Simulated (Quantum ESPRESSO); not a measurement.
# PbF2 (Fluorocronite): functionals and potentials for phonons, part 2 of 4

Wanted: the same phonon run on PbF2 (Fluorocronite) at several levels.

Quantum ESPRESSO 7.5; DFT LDA, scalar-relativistic, plane waves, PseudoDojo norm-conserving pseudopotentials.

So far. Step 2 (A first look): A gap of 4.3 eV opens on this mesh, so the crystal is taken as an insulator; the start stands at -4.5 GPa. Step 4 (Self-consistent run for the response): The cell stands at -0.0060 GPa, close enough for phonons.

The database entry behind the starting cell differs from later determinations by our own check (0.1 to 0.3 % short, probably kX units), so it need not match the best structure at ambient conditions.

### Step 5. Linear response at Γ

At q = 0 one unit cell holds all displacements; symmetry groups them into irreducible representations that are solved one by one. The response to a field gives ε∞ and the Born charges, which polar modes need.

The input, ph.in:

```
phonons
&inputph
   prefix = 'x'
   outdir = './tmp'
   fildyn = 'g.dyn'
   tr2_ph = 1.0d-18
   epsil = .true.
/
0.000000000000 0.000000000000 0.000000000000
```

Run with:

```
$ OMP_NUM_THREADS=1 mpirun -n 4 ph.x -nk 4 -in ph.in > ph.out
```

The program printed:

```text
[banners, grids, parts of the stress and lines that vanish by symmetry left out]
[banner, memory and clock lines left out]
Program PHONON v.7.5

     ./tmp/x.save/

     IMPORTANT: XC functional enforced from input :
     Exchange-correlation= PW
                           (   1   4   0   0   0   0   0)
     Any further DFT definition will be discarded
     Please, verify this is what you really want

     G-vector sticks info

     Reading collected, re-writing distributed wavefunctions in ./tmp/

     Number and degeneracy of irreps per q-point
       N         xq(1)         xq(2)         xq(3)   N irreps
       1   0.000000000   0.000000000   0.000000000       3
        3   3   3

     Calculation of q =    0.0000000   0.0000000   0.0000000

     phonons

     bravais-lattice index     =            0
     lattice parameter (alat)  =       7.7650  a.u.
     unit-cell volume          =     331.0565 (a.u.)^3
     number of atoms/cell      =            3
     number of atomic types    =            2
     kinetic-energy cut-off    =      84.0000  Ry
     charge density cut-off    =     336.0000  Ry
     convergence threshold     =      1.0E-18
     beta                      =       0.7000
     number of iterations used =            4
     Exchange-correlation= PW
                           (   1   4   0   0   0   0   0)

     celldm(1)=    7.76496  celldm(2)=    0.00000  celldm(3)=    0.00000
     celldm(4)=    0.00000  celldm(5)=    0.00000  celldm(6)=    0.00000

     crystal axes: (cart. coord. in units of alat)
               a(1) = (  0.0000  0.7071  0.7071 )
               a(2) = (  0.7071  0.0000  0.7071 )
               a(3) = (  0.7071  0.7071  0.0000 )

     reciprocal axes: (cart. coord. in units 2 pi/alat)
               b(1) = ( -0.7071  0.7071  0.7071 )
               b(2) = (  0.7071 -0.7071  0.7071 )
               b(3) = (  0.7071  0.7071 -0.7071 )

     Atoms inside the unit cell:

     Cartesian axes

     site n.  atom      mass           positions (alat units)
        1  Pb    207.2000   tau(    1) = (    0.00000    0.00000    0.00000  )
        2  F      18.9984   tau(    2) = (    0.35355    0.35355    0.35355  )
        3  F      18.9984   tau(    3) = (    1.06066    1.06066    1.06066  )

     Computing dynamical matrix for
                    q = (   0.0000000   0.0000000   0.0000000 )

     49 Sym.Ops. (with q -> -q+G )

     G cutoff =  513.1657  (  34333 G-vectors)     FFT grid: ( 45, 45, 45)
     number of k points=    16
                       cart. coord. in units 2pi/alat
        k(    1) = (   0.0000000   0.0000000   0.0000000), wk =   0.0092593
        k(    2) = (   0.1178511   0.1178511  -0.1178511), wk =   0.0740741
        k(    3) = (   0.2357023   0.2357023  -0.2357023), wk =   0.0740741
        [... further k-points left out ...]

     PseudoPot. # 1 for Pb read from file:
     ./pseudo/Pb.upf
     Pseudo is Norm-conserving + core correction, Zval = 14.0
     Using radial grid of 1638 points,  6 beta functions with:
                l(1) =   0
                l(2) =   0
                l(3) =   1
                l(4) =   1
                l(5) =   2
                l(6) =   2

     PseudoPot. # 2 for F  read from file:
     ./pseudo/F.upf
     Pseudo is Norm-conserving + core correction, Zval =  7.0
     Using radial grid of  824 points,  5 beta functions with:
                l(1) =   0
                l(2) =   0
                l(3) =   1
                l(4) =   1
                l(5) =   2

     Mode symmetry, O_h (m-3m)  point group:

     Electric field:
     Dielectric constant
     Born effective charges as d Force / d E

     Atomic displacements:
     There are    3 irreducible representations

     Representation     1      3 modes -  To be done

     Representation     2      3 modes -  To be done

     Representation     3      3 modes -  To be done

     Alpha used in Ewald sum =   2.8000

     Electric Fields Calculation

      iter #   1   av.it.:   7.6
      thresh= 1.000E-02 alpha_mix =  0.700 |ddv_scf|^2 =  2.577E-07

      iter #   2   av.it.:  13.8
      thresh= 5.076E-05 alpha_mix =  0.700 |ddv_scf|^2 =  1.500E-07

      iter #   3   av.it.:  12.9
      thresh= 3.873E-05 alpha_mix =  0.700 |ddv_scf|^2 =  1.814E-10

      iter #   4   av.it.:  13.9
      thresh= 1.347E-06 alpha_mix =  0.700 |ddv_scf|^2 =  1.451E-12

      iter #   5   av.it.:  13.5
      thresh= 1.205E-07 alpha_mix =  0.700 |ddv_scf|^2 =  6.976E-14

      iter #   6   av.it.:  13.4
      thresh= 2.641E-08 alpha_mix =  0.700 |ddv_scf|^2 =  1.504E-16

      iter #   7   av.it.:  13.8
      thresh= 1.226E-09 alpha_mix =  0.700 |ddv_scf|^2 =  3.698E-18

      iter #   8   av.it.:  14.0
      thresh= 1.923E-10 alpha_mix =  0.700 |ddv_scf|^2 =  2.718E-20

     End of electric fields calculation

          Dielectric constant in cartesian axis

          (       3.444115419      -0.000000000       0.000000000 )
          (       0.000000000       3.444115419       0.000000000 )
          (       0.000000000       0.000000000       3.444115419 )

          Effective charges (d Force / dE) in cartesian axis without acoustic sum rule applied (asr)

           atom    1  Pb    Mean Z*:        3.22691
      Ex  (        3.22691       -0.00000        0.00000 )
      Ey  (       -0.00000        3.22691       -0.00000 )
      Ez  (        0.00000       -0.00000        3.22691 )
           atom    2  F     Mean Z*:       -1.61296
      Ex  (       -1.61296        0.00000        0.00000 )
      Ey  (        0.00000       -1.61296       -0.00000 )
      Ez  (       -0.00000       -0.00000       -1.61296 )
           atom    3  F     Mean Z*:       -1.61296
      Ex  (       -1.61296        0.00000       -0.00000 )
      Ey  (       -0.00000       -1.61296        0.00000 )
      Ez  (       -0.00000       -0.00000       -1.61296 )

          Effective charges Sum: Mean:        0.00100
              0.00100       -0.00000        0.00000
             -0.00000        0.00100       -0.00000
              0.00000       -0.00000        0.00100

          Effective charges (d Force / dE) in cartesian axis with asr applied:
           atom    1  Pb    Mean Z*:        3.22658
      E*x (        3.22658       -0.00000        0.00000 )
      E*y (       -0.00000        3.22658        0.00000 )
      E*z (        0.00000        0.00000        3.22658 )
           atom    2  F     Mean Z*:       -1.61329
      E*x (       -1.61329        0.00000        0.00000 )
      E*y (        0.00000       -1.61329       -0.00000 )
      E*z (       -0.00000       -0.00000       -1.61329 )
           atom    3  F     Mean Z*:       -1.61329
      E*x (       -1.61329        0.00000       -0.00000 )
      E*y (       -0.00000       -1.61329        0.00000 )
      E*z (       -0.00000       -0.00000       -1.61329 )

     Representation #   1 modes #   1   2   3

     Self-consistent Calculation

      iter #   1   av.it.:   7.8
      thresh= 1.000E-02 alpha_mix =  0.700 |ddv_scf|^2 =  7.806E-07

      iter #   2   av.it.:  13.4
      thresh= 8.835E-05 alpha_mix =  0.700 |ddv_scf|^2 =  9.704E-09

      iter #   3   av.it.:  13.6
      thresh= 9.851E-06 alpha_mix =  0.700 |ddv_scf|^2 =  3.369E-11

      iter #   4   av.it.:  14.0
      thresh= 5.804E-07 alpha_mix =  0.700 |ddv_scf|^2 =  1.342E-13

      iter #   5   av.it.:  13.8
      thresh= 3.663E-08 alpha_mix =  0.700 |ddv_scf|^2 =  7.244E-16

      iter #   6   av.it.:  14.0
      thresh= 2.692E-09 alpha_mix =  0.700 |ddv_scf|^2 =  1.112E-17

[...]
End of self-consistent calculation

     Convergence has been achieved

     Representation #   2 modes #   4   5   6

     Self-consistent Calculation

[...]
End of self-consistent calculation

     Convergence has been achieved

     Representation #   3 modes #   7   8   9

     Self-consistent Calculation

[...]
iter #   2   av.it.:  14.2
      thresh= 1.413E-04 alpha_mix =  0.700 |ddv_scf|^2 =  1.195E-06

      iter #   3   av.it.:  13.4
      thresh= 1.093E-04 alpha_mix =  0.700 |ddv_scf|^2 =  6.440E-10

      iter #   4   av.it.:  13.8
      thresh= 2.538E-06 alpha_mix =  0.700 |ddv_scf|^2 =  9.510E-12

      iter #   5   av.it.:  13.8
      thresh= 3.084E-07 alpha_mix =  0.700 |ddv_scf|^2 =  6.747E-14

      iter #   6   av.it.:  14.0
      thresh= 2.597E-08 alpha_mix =  0.700 |ddv_scf|^2 =  3.256E-16

      iter #   7   av.it.:  13.7
      thresh= 1.805E-09 alpha_mix =  0.700 |ddv_scf|^2 =  1.052E-18

      iter #   8   av.it.:  14.1
      thresh= 1.026E-10 alpha_mix =  0.700 |ddv_scf|^2 =  6.169E-20

     End of self-consistent calculation

     Convergence has been achieved

     Number of q in the star =    1
     List of q in the star:
          1   0.000000000   0.000000000   0.000000000

          Dielectric constant in cartesian axis

          (       3.444115419      -0.000000000       0.000000000 )
          (       0.000000000       3.444115419       0.000000000 )
          (       0.000000000       0.000000000       3.444115419 )

          Effective charges (d Force / dE) in cartesian axis without acoustic sum rule applied (asr)

           atom    1  Pb    Mean Z*:        3.22691
      Ex  (        3.22691       -0.00000        0.00000 )
      Ey  (       -0.00000        3.22691       -0.00000 )
      Ez  (        0.00000       -0.00000        3.22691 )
           atom    2  F     Mean Z*:       -1.61296
      Ex  (       -1.61296        0.00000        0.00000 )
      Ey  (        0.00000       -1.61296       -0.00000 )
      Ez  (       -0.00000       -0.00000       -1.61296 )
           atom    3  F     Mean Z*:       -1.61296
      Ex  (       -1.61296        0.00000       -0.00000 )
      Ey  (       -0.00000       -1.61296        0.00000 )
      Ez  (       -0.00000       -0.00000       -1.61296 )

          Effective charges Sum: Mean:        0.00100
              0.00100       -0.00000        0.00000
             -0.00000        0.00100       -0.00000
              0.00000       -0.00000        0.00100

          Effective charges (d Force / dE) in cartesian axis with asr applied:
           atom    1  Pb    Mean Z*:        3.22658
      E*x (        3.22658       -0.00000        0.00000 )
      E*y (       -0.00000        3.22658        0.00000 )
      E*z (        0.00000        0.00000        3.22658 )
           atom    2  F     Mean Z*:       -1.61329
      E*x (       -1.61329        0.00000        0.00000 )
      E*y (        0.00000       -1.61329       -0.00000 )
      E*z (       -0.00000       -0.00000       -1.61329 )
           atom    3  F     Mean Z*:       -1.61329
      E*x (       -1.61329        0.00000       -0.00000 )
      E*y (       -0.00000       -1.61329        0.00000 )
      E*z (       -0.00000       -0.00000       -1.61329 )

     Diagonalizing the dynamical matrix

     q = (    0.000000000   0.000000000   0.000000000 )

 **************************************************************************
     freq (    1) =      -0.032574 [THz] =      -1.086557 [cm-1]
     freq (    2) =      -0.032574 [THz] =      -1.086557 [cm-1]
     freq (    3) =      -0.032574 [THz] =      -1.086557 [cm-1]
     freq (    4) =       3.934377 [THz] =     131.236689 [cm-1]
     freq (    5) =       3.934377 [THz] =     131.236689 [cm-1]
     freq (    6) =       3.934377 [THz] =     131.236689 [cm-1]
     freq (    7) =       7.847862 [THz] =     261.776489 [cm-1]
     freq (    8) =       7.847862 [THz] =     261.776489 [cm-1]
     freq (    9) =       7.847862 [THz] =     261.776489 [cm-1]
 **************************************************************************

     Mode symmetry, O_h (m-3m)  point group:

     freq (   1-   3) =         -1.1  [cm-1]   --> T_1u G_15  G_4- I
     freq (   4-   6) =        131.2  [cm-1]   --> T_1u G_15  G_4- I
     freq (   7-   9) =        261.8  [cm-1]   --> T_2g G_25' G_5+ R
```

Elapsed: 2.7 min, on 4 MPI ranks of Intel Xeon at 2.70GHz, shared host; 11 min of CPU time.

Numbers from this step:

| Property | Result |
| --- | --- |
| miss of the charge sum rule | 9.90e-4 e |
| largest acoustic frequency at the zone centre before the sum rule | -1.09 cm⁻¹ |
| highest optical zone-centre mode (no LO-TO term) | 261.8 cm⁻¹ |
| lowest optical zone-centre mode | 131.2 cm⁻¹ |
| mean high-frequency dielectric constant | 3.444 |
| largest Born charge in size (third of the trace) | 3.227 e |

Born charge (rows field, columns displacement), before the sum rule (e), principal values of the symmetric part by kind of site:

```csv
atom,atoms with these values,low,middle,high,mean
Pb1,1,3.23,3.23,3.23,3.23
F2,2,-1.61,-1.61,-1.61,-1.61
```

In full for Pb1:

```
3.23 0.00 0.00
0.00 3.23 0.00
0.00 0.00 3.23
```

High-frequency dielectric tensor:

```
3.44 0.00 0.00
0.00 3.44 0.00
0.00 0.00 3.44
```

The acoustic modes at Γ come out as far as 1.1 cm⁻¹ from zero, where they should vanish, a small numerical error; the Born charges miss their sum rule by 9.9e-4 e, which is good.

### Step 6. Modes with the sum rule

A rigid shift of the crystal must cost nothing, but grids and finite bases break this; the acoustic sum rule is imposed before the matrix is diagonalised again. With Born charges the intensities follow, and the static dielectric tensor.

The input, dynmat.in:

```
&input
   fildyn = 'g.dyn'
   asr = 'simple'
   fileig = 'dynmat.eig'
   lperm = .true.
/
```

Run with:

```
$ dynmat.x -in dynmat.in > dynmat.out
```

The program printed:

```text
[banner, memory and clock lines left out]
Program DYNMAT v.7.5

     Reading Dynamical Matrix from file g.dyn
     ...Force constants read
     ...epsilon and Z* read
     A direction for q was not specified:TO-LO splitting will be absent

     Polarizability (A^3 units)
     multiply by 0.551054 for Clausius-Mossotti correction
         9.541516    0.000000    0.000000
        -0.000000    9.541516    0.000000
         0.000000    0.000000    9.541516

     IR activities are in (D/A)^2/amu units

# mode   [cm-1]    [THz]      IR
    1     -0.00   -0.0000    0.0000
    2      0.00    0.0000    0.0000
    3      0.00    0.0000    0.0000
    4    131.28    3.9357    7.4805
    5    131.28    3.9357    7.4805
    6    131.28    3.9357    7.4805
    7    261.80    7.8487    0.0000
    8    261.80    7.8487    0.0000
    9    261.80    7.8487    0.0000

Electronic dielectric permittivity tensor (relative, adimensional)
         3.444115    0.000000    0.000000
        -0.000000    3.444115    0.000000
         0.000000    0.000000    3.444115

 ... with zone-center polar mode contributions
        22.314282   -0.000000   -0.000000
        -0.000000   22.314282    0.000000
        -0.000000    0.000000   22.314282

[end of the log left out, with the tail of the file of modes that dynmat.x writes under the same name]
```

Run time: 0.73 s. Hardware: 1 thread.

Numbers from this step:

```yaml
lowest_optical_zone_centre_mode: 131.3 cm⁻¹
mean_static_dielectric_constant: 22.31
```

Unit eigenvectors of the mass-weighted matrix after the sum rule; no LO-TO term. The modes at Γ (shares of kinetic energy by element, %):

```csv
mode,frequency (cm⁻¹),symmetry,Pb %,F %
1,0.0,acoustic,85,15
2,0.0,acoustic,85,15
3,0.0,acoustic,85,15
4,131.3,T1u,15,85
5,131.3,T1u,15,85
6,131.3,T1u,15,85
7,261.8,T2g,0,100
8,261.8,T2g,0,100
9,261.8,T2g,0,100
```

Displacements in mode 6 (131.3 cm⁻¹), the largest set to 1:
```
Pb1 -0.18 -0.03 -0.01
F2   1.00  0.15  0.03
F3   1.00  0.15  0.03
```

Displacements in mode 8 (261.8 cm⁻¹), the largest set to 1:
```
Pb1  0.00  0.00  0.00
F2   0.00  0.00  1.00
F3   0.00  0.00 -1.00
```

Degenerate modes summed, no LO-TO term. Lines of the infrared spectrum (strongest = 100):

```csv
position (cm⁻¹),lines merged,label,"IR intensity, relative"
131,3,T1u,100
262,3,T2g,0.0
```

Static dielectric tensor (ions relaxed, fixed cell):

```
22.31  0.00  0.00
 0.00 22.31  0.00
 0.00  0.00 22.31
```

The rule moves no optical mode by more than 0.1 cm⁻¹.

### Step 7. Modes along a direction of q (1 0 0)

A longitudinal polar mode sets up a macroscopic field that stiffens it; the term hangs on the direction from which q goes to zero.

The input, dynmat.in:

```
&input
   fildyn = 'g.dyn'
   asr = 'simple'
   fileig = 'dynmat.eig'
   q(1) = 1.0
   q(2) = 0.0
   q(3) = 0.0
/
```

Run with:

```
$ dynmat.x -in dynmat.in > dynmat.out
```

The program printed:

```text
[banner, memory and clock lines left out]
Program DYNMAT v.7.5

     Reading Dynamical Matrix from file g.dyn
     ...Force constants read
     ...epsilon and Z* read

     Polarizability (A^3 units)
     multiply by 0.551054 for Clausius-Mossotti correction
         9.541516    0.000000    0.000000
        -0.000000    9.541516    0.000000
         0.000000    0.000000    9.541516

     IR activities are in (D/A)^2/amu units

# mode   [cm-1]    [THz]      IR
    1     -0.00   -0.0000    0.0000
    2      0.00    0.0000    0.0000
    3      0.00    0.0000    0.0000
    4    131.28    3.9357    7.4805
    5    131.28    3.9357    7.4805
    6    261.80    7.8487    0.0000
    7    261.80    7.8487    0.0000
    8    261.80    7.8487    0.0000
    9    334.16   10.0179    7.4805

[end of the log left out, with the tail of the file of modes that dynmat.x writes under the same name]
```

It took 0.69 s on 1 thread.

Read from the output:

```yaml
highest_mode_moved_by_the_lo_to_term: 334.2 cm⁻¹
```

Zone-centre frequencies as printed; negative means imaginary. Modes:

```csv
mode,frequency (cm⁻¹)
1,0
2,0
3,0
4,131.3
5,131.3
6,261.8
7,261.8
8,261.8
9,334.2
```

The field moves one mode, from 131 to 334 cm⁻¹; the others stay.

### Step 8. Relaxation, PBE, PseudoDojo NC

Each level has its own equilibrium cell, and frequencies belong to that cell.

The potential files change with the level, under the same file names as before.

This step: DFT PBE, scalar-relativistic, plane waves, PseudoDojo norm-conserving pseudopotentials (Quantum ESPRESSO 7.5).

The input, relax.in:

```
&control
   calculation = 'vc-relax'
   prefix = 'x'
   outdir = './tmp'
   pseudo_dir = './pseudo'
   tprnfor = .true.
   tstress = .true.
   forc_conv_thr = 2.0d-05
   etot_conv_thr = 1.0d-07
   nstep = 40
/
&system
   ibrav = 0
   nat = 3
   ntyp = 2
   ecutwfc = 101
   occupations = 'fixed'
   nbnd = 16
/
&electrons
   conv_thr = 1.0d-11
   mixing_beta = 0.7
   electron_maxstep = 100
/
&ions
/
&cell
   press_conv_thr = 0.2
/
ATOMIC_SPECIES
 Pb    207.2000  Pb.upf
 F      18.9984  F.upf
CELL_PARAMETERS angstrom
     0.000000000    2.905528757    2.905528757
     2.905528757    0.000000000    2.905528757
     2.905528757    2.905528757    0.000000000
ATOMIC_POSITIONS crystal
 Pb     0.000000000   0.000000000   0.000000000
 F      0.250000000   0.250000000   0.250000000
 F      0.750000000   0.750000000   0.750000000
K_POINTS automatic
 6 6 6 0 0 0
```

Run with:

```
$ OMP_NUM_THREADS=1 mpirun -n 4 pw.x -nk 4 -in relax.in > relax.out
```

The program printed:

```text
[banners, grids, parts of the stress and lines that vanish by symmetry left out]
[banner, memory and clock lines left out]
Program PWSCF v.7.5

[...]
kinetic-energy cutoff     =     101.0000  Ry
     charge density cutoff     =     404.0000  Ry
     scf convergence threshold =      1.0E-11
[...]
energy convergence thresh.=      1.0E-07
     force convergence thresh. =      2.0E-05
     press convergence thresh. =      2.0E-01
     Exchange-correlation= PBE
                           (   1   4   3   4   0   0   0)
[...]
48 Sym. Ops., with inversion, found
[...]
number of k points=    16
[...]
End of self-consistent calculation
[...]
highest occupied, lowest unoccupied level (ev):     6.2190   10.6640
!    total energy              =    -239.56014011 Ry
[...]
convergence has been achieved in  12 iterations
[...]
charge density cutoff     =     404.0000  Ry
     scf convergence threshold =      1.0E-13
[...]
press convergence thresh. =      2.0E-01
     Exchange-correlation= PBE
                           (   1   4   3   4   0   0   0)
[...]
48 Sym. Ops., with inversion, found
[...]
number of k points=    16
[...]
End of self-consistent calculation
[...]
highest occupied, lowest unoccupied level (ev):     4.7043    9.1466
!    total energy              =    -239.56850705 Ry
[...]
convergence has been achieved in  16 iterations
[...]
atom    1 type  1   force =    -0.00000000    0.00000000   -0.00000000
     atom    2 type  2   force =    -0.00000000   -0.00000000    0.00000000
     atom    3 type  2   force =     0.00000000    0.00000000    0.00000000
     Total force =     0.000000     Total SCF correction =     0.000000
[...]
total   stress  (Ry/bohr**3)                   (kbar)     P=        0.02
[...]
XML data file, charge density, pseudopotentials, collected wavefunctions
```

Wall time 63 s (4 MPI ranks); 4.2 min of CPU time.

Step by step:

```csv
step,energy less that of the first step (eV),largest force (eV/Å),pressure (GPa),volume (Å³)
1,0.0000,0.0000,8.07,49.06
2,-0.0775,0.0000,4.21,51.10
3,-0.1122,0.0000,0.74,53.42
4,-0.1135,0.0000,0.07,53.95
5,-0.1136,0.0000,0.00,54.00
6,-0.1136,0.0000,0.00,54.00
7,-0.1138,0.0000,0.00,54.00
```

```csv
"conventional cell, symmetrised",before,after,change
a (Å),5.811,6.000,+3.3 %
b (Å),5.811,6.000,+3.3 %
c (Å),5.811,6.000,+3.3 %
volume (Å³/atom),16.35,18.00,+10.1 %
```

Final coordinates:

```xyz
3
Lattice="0.0000 3.0000 3.0000 3.0000 0.0000 3.0000 3.0000 3.0000 0.0000" Properties=species:S:1:pos:R:3 pbc="T T T"
Pb    0.0000    0.0000    0.0000
F     1.5000    1.5000    1.5000
F     4.5001    4.5001    4.5001
```

Read from the output:

| Item | Value |
| --- | --- |
| volume per atom | 18.00 Å³ |
| pressure | 0.002 GPa |
| gap on the k-mesh | 4.442 eV |

The volume changes by +10.1 % from the cell with which this run began.

(Part 2 of 4 ends here.)

[Host names and launcher messages were left out of these logs when they were recorded.]

[Logs are printed without paths, hosts, clocks, repeated set-up lines and the standing remarks that a program may print on its own settings, such as how far it seeks lower states.]

[Hosts, paths, dates, database ids (printed as entryN), source tags and the programs' standing remarks are cut or masked in the printed files.]
